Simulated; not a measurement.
Computed results, one entry a study.

### Cubic perovskite-type KMgH3, displaced supercell (135 atoms): cheaper and dearer calculations compared

The cell holds 135 atoms: 27 K, 27 Mg and 81 H. Its edges and angles: a = 12.075 Å, b = 12.075 Å, c = 12.075 Å, α = 90.0°, β = 90.0°, γ = 90.0°. It derives from KMgH3 (cubic perovskite-type), repeated 3×3×3. cubic perovskite-type KMgH3 (cell 4.025, 4.025, 4.025, 90, 90, 90), 3 x 3 x 3 conventional cells; every coordinate displaced by a Gaussian of 0.05 A.

* method: Kohn-Sham DFT, PBE, PAW (set soft_2), plane waves (and 2 further levels or steps)
* program: unnamed code
* settings of one run: cutoff 420 eV, 1×1×1 k-mesh, fixed occupations, threads 8, repeats 1×1×1
* cost: 6 runs, 89 s in all on 8 threads of AMD EPYC 9R45, shared host (the runs of this entry)
* notes: One k-point samples the zone, so gaps and level spacings can miss the band edges. At 135 atoms the run with support functions high takes roughly 11 times the time of plane waves (whose run also made extra analyses, so the like-for-like ratio is larger), in 13 SCF cycles against 7.
* free energy per atom: -702.0904 eV/atom
* density: 1.692 g/cm³
* pressure: 0.171 GPa
* r.m.s. force component: 0.1991 eV/Å
* spacing of highest filled and lowest empty level: 3.484 eV
* wall time of the 6 DFT runs: 89 s

No finished run tests a higher cutoff or a denser k-mesh on its own, so convergence there is open. Of the numerical variants, scf.n_extra_bands = 32 (0.0016 %) and support functions high (0.079 %) stay within 1 % of the reference; cutoff 250 eV (1.6 %) lies over 1 %. The change to functional revPBE moves the forces by 4.6 meV/Å r.m.s. (2.3 %).

[Hosts, paths, dates, database ids (printed as entryN), source tags and the programs' standing remarks are cut or masked in the printed files.]
